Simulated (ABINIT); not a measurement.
# CdTe (F-43m): Bethe-Salpeter spectra with ABINIT, part 2 of 2

Wanted: excitons and ε₂ of CdTe (F-43m), with cost.

ABINIT 10.8.3; PBE and many-body steps on it, plane waves. Known limits of the many-body steps: not at the basis limit; mesh may overstate the screening; no spin-orbit coupling; coarse k mesh; bindings not settled in the k mesh.

So far. Step 11 (Empty states on the mesh, 10×10×10 mesh, 34 bands): On this mesh the gap is 0.770 eV. Step 12 (k mesh (10×10×10)): The lowest state lies at 1.500 eV, 0.038 eV under the direct gap.

**13. Empty states on the mesh, 12×12×12 mesh, 34 bands**

This step: DFT, PBE, plane waves, norm-conserving pseudopotentials.

run.abi

```
acell 3*1.0 Angstrom
rprim 
  0.000000000000 3.240000000000 3.240000000000
  3.240000000000 0.000000000000 3.240000000000
  3.240000000000 3.240000000000 0.000000000000
ntypat 2
znucl 48 52
natom 2
typat 1 2
xred 
  0.000000000000 0.000000000000 0.000000000000
  0.250000000000 0.250000000000 0.250000000000
pp_dirpath "pseudos"
pseudos "Cd.upf, Te.upf"
ecut 47
ngkpt 12 12 12
nshiftk 1
shiftk 0 0 0
kptopt 1
chksymbreak 0
iscf -2
irdden 1
istwfk *1
nband 34
nbdbuf 4
tolwfr 1e-09
nstep 60
prtvol 0
indata_prefix "in"
outdata_prefix "out"
tmpdata_prefix "tmp"
```

Run with:

```
OMP_NUM_THREADS=1 mpirun -n 4 abinit run.abi > log
```

It took 92 s on 4 MPI ranks of Arm Neoverse V1, shared host; peak memory 0.56 GiB.

This step gave:

```yaml
gap: 0.7704 eV
k_of_the_valence_top: 0, 0, 0
k_of_the_conduction_bottom: 0, 0, 0
least_direct_gap: 0.7704 eV
k_points_computed: 72
lowest_point_of_the_top_converged_band_above_the_valence_top: 9.780 eV
```

On this mesh the gap is 0.770 eV.

**14. k mesh (12×12×12)**

This step: Bethe-Salpeter equation on PBE with a scissors shift, plane waves, norm-conserving pseudopotentials.

Edit run.abi of step 13 so:

```diff
@@ -20,10 +20,21 @@
 chksymbreak 0
-iscf -2
+istwfk *1
+occopt 1
+irdwfk 1
+optdriver 99
+bs_calctype 1
+mbpt_sciss 0.768 eV
+bs_loband 20
+nband 23
+bs_exchange_term 1
+bs_coulomb_term 21
+bs_coupling 0
+bs_algorithm 1
+bs_freq_mesh 0 5 0.05 eV
+zcut 0.1 eV
+ecuteps 3
+ecutwfn 23.5
+inclvkb 2
+mdf_epsinf 25.82
 irdden 1
-istwfk *1
-nband 34
-nbdbuf 4
-tolwfr 1e-09
-nstep 60
-prtvol 0
 indata_prefix "in"
```

It took 18 min on 4 MPI ranks; peak memory 2.5 GiB.

This step gave:

| Quantity | Value |
| --- | --- |
| direct gap of the transition levels | 1.538 eV |
| transitions in the window | 5184 |
| first strong exciton (over a fiftieth of the strongest listed) | 1.506 eV |
| lowest state | 1.506 eV |
| binding of the lowest state below the direct gap | 0.03202 eV |
| Coulomb term of one mesh cell | 0.03234 eV |

The binding is 0.99 times the screened Coulomb term of one mesh cell (0.03 eV), so it is not shown settled.

The lowest state lies at 1.506 eV, 0.032 eV under the direct gap.

The window of bands is narrower than in the first exciton run, so this row is not like for like with it.

**15. Triplet (no exchange term)**

Edit run.abi of step 14 so:

```diff
@@ -15,3 +15,3 @@
 ecut 47
-ngkpt 12 12 12
+ngkpt 4 4 4
 nshiftk 1
@@ -27,5 +27,5 @@
 bs_loband 20
-nband 23
-bs_exchange_term 1
-bs_coulomb_term 21
+nband 24
+bs_exchange_term 0
+bs_coulomb_term 11
 bs_coupling 0
@@ -37,4 +37,3 @@
 inclvkb 2
-mdf_epsinf 25.82
-irdden 1
+irdscr 1
 indata_prefix "in"
```

Wall time 7 s (4 MPI ranks); peak memory 0.46 GiB.

The lowest triplet lies at 1.431 eV; without spin-orbit coupling triplets are dark, so no spectrum is read.

**16. Window without empty bands**

Edit run.abi of step 15 so:

```diff
@@ -27,4 +27,4 @@
 bs_loband 20
-nband 24
-bs_exchange_term 0
+nband 22
+bs_exchange_term 1
 bs_coulomb_term 11
@@ -33,3 +33,3 @@
 bs_freq_mesh 0 5 0.05 eV
-zcut 0.1 eV
+zcut 0.15 eV
 ecuteps 3
```

The job ended after 2.2 s (4 MPI ranks; peak memory 0.06 GiB).

The run stopped with an error after 2.2 s.

The program's words: BSp%nbnds cannot be smaller than homo while BSp%nbnds = 22 and Dtset%nelect =    44.00

The fault put into this input: window without empty bands.

**17. The runs together**

Times are wall times on 4 MPI ranks of Arm Neoverse V1, shared host, good to a factor of about two.

| run | mesh | transitions | broadening (eV) | direct gap (eV) | lowest state (eV) | binding (eV) | mesh cell's term (eV) | tallest peak (eV) | height | time |
| --- | --- | --- | --- | --- | --- | --- | --- | --- | --- | --- |
| excitons | 4×4×4 | 384 | 0.1 | 1.538 | 1.445 | 0.093 | 0.097 | 1.45 | 70.6 | 7 s |
| model screening | 4×4×4 | 192 | 0.1 | 1.538 | 1.452 | 0.086 | 0.097 | 1.45 | 64.2 | 5 s |
| k mesh (6×6×6) | 6×6×6 | 648 | 0.1 | 1.538 | 1.476 | 0.062 | 0.065 | 1.50 | 18.1 | 16 s |
| k mesh (8×8×8) | 8×8×8 | 1536 | 0.1 | 1.538 | 1.490 | 0.048 | 0.049 | - | - | 76 s |
| k mesh (10×10×10) | 10×10×10 | 3000 | 0.1 | 1.538 | 1.500 | 0.038 | 0.039 | 3.90 | 10.4 | 5.1 min |
| k mesh (12×12×12) | 12×12×12 | 5184 | 0.1 | 1.538 | 1.506 | 0.032 | 0.032 | - | - | 18 min |
| triplet (no exchange term) | 4×4×4 | 384 | 0.1 | 1.538 | 1.431 | 0.107 | 0.097 | - | - | 7 s |

**18. Outcome**

```yaml
excitons: lowest state 1.445 eV (not settled in the k mesh)
model_screening: lowest state 1.452 eV (not settled in the k mesh)
k_mesh_6x6x6: lowest state 1.476 eV (not settled in the k mesh)
k_mesh_8x8x8: lowest state 1.490 eV (not settled in the k mesh)
k_mesh_10x10x10: lowest state 1.500 eV (not settled in the k mesh)
k_mesh_12x12x12: lowest state 1.506 eV (not settled in the k mesh)
triplet_no_exchange_term: lowest state 1.431 eV (not settled in the k mesh)
```

What this shows: On the 4×4×4 mesh the lowest exciton lies at 1.445 eV, 0.093 eV below the direct gap; one cell of the mesh carries a screened Coulomb term of 0.10 eV, so this binding is not shown settled. Between the two densest meshes the binding falls by 0.97 of the fall in the mesh cell's term (the screened Coulomb energy of a charge repeated on the supercell that the mesh stands for). The binding is still 1.0 times that term, so the mesh does not resolve the exciton and no limit can be drawn. Model screening, against «excitons (4×4×4)»: the lowest state moves by +0.007 eV (keys changed: nband, bs_coulomb_term, irdscr, mdf_epsinf and irdden). k mesh (6×6×6), against «model screening (4×4×4)»: the lowest state moves by +0.024 eV (keys changed: ngkpt). k mesh (8×8×8), against «k mesh (6×6×6)»: the lowest state moves by +0.014 eV (keys changed: ngkpt). k mesh (10×10×10), against «k mesh (8×8×8)»: the lowest state moves by +0.009 eV (keys changed: ngkpt). k mesh (12×12×12), against «k mesh (10×10×10)»: the lowest state moves by +0.006 eV (keys changed: ngkpt). Triplet (no exchange term), against «excitons (4×4×4)»: the lowest state moves by −0.014 eV (keys changed: bs_exchange_term). Triplets are dark. Lines within a few meV of each other can be one level split by numerical noise, or distinct levels. Screening is static and electronic alone, and only transitions inside the band window count. The many-body steps are scalar-relativistic: spin-orbit coupling is not in them.

[Paths, hosts, dates, memory and timing lines, banners, echoed tables and standing remarks are left out of the program output.]

[Logs are printed without paths, hosts, clocks, repeated set-up lines and the standing remarks that a program may print on its own settings, such as how far it seeks lower states.]

[Runs of the session that timed out or met a known fault of the program may be left out.]

[Hosts, paths, dates, database ids (printed as entryN), source tags and the programs' standing remarks are cut or masked in the printed files.]

[G0W0 gaps are taken among the corrected bands and points alone; a level outside them can change the order at an edge.]

[Where the unnamed code stands beside ABINIT at settings called matched, ABINIT's density can come from a denser mesh and the files from another edition; pairs whose starting gaps differed by over 0.03 eV were left out, so agreement reads better than it is.]
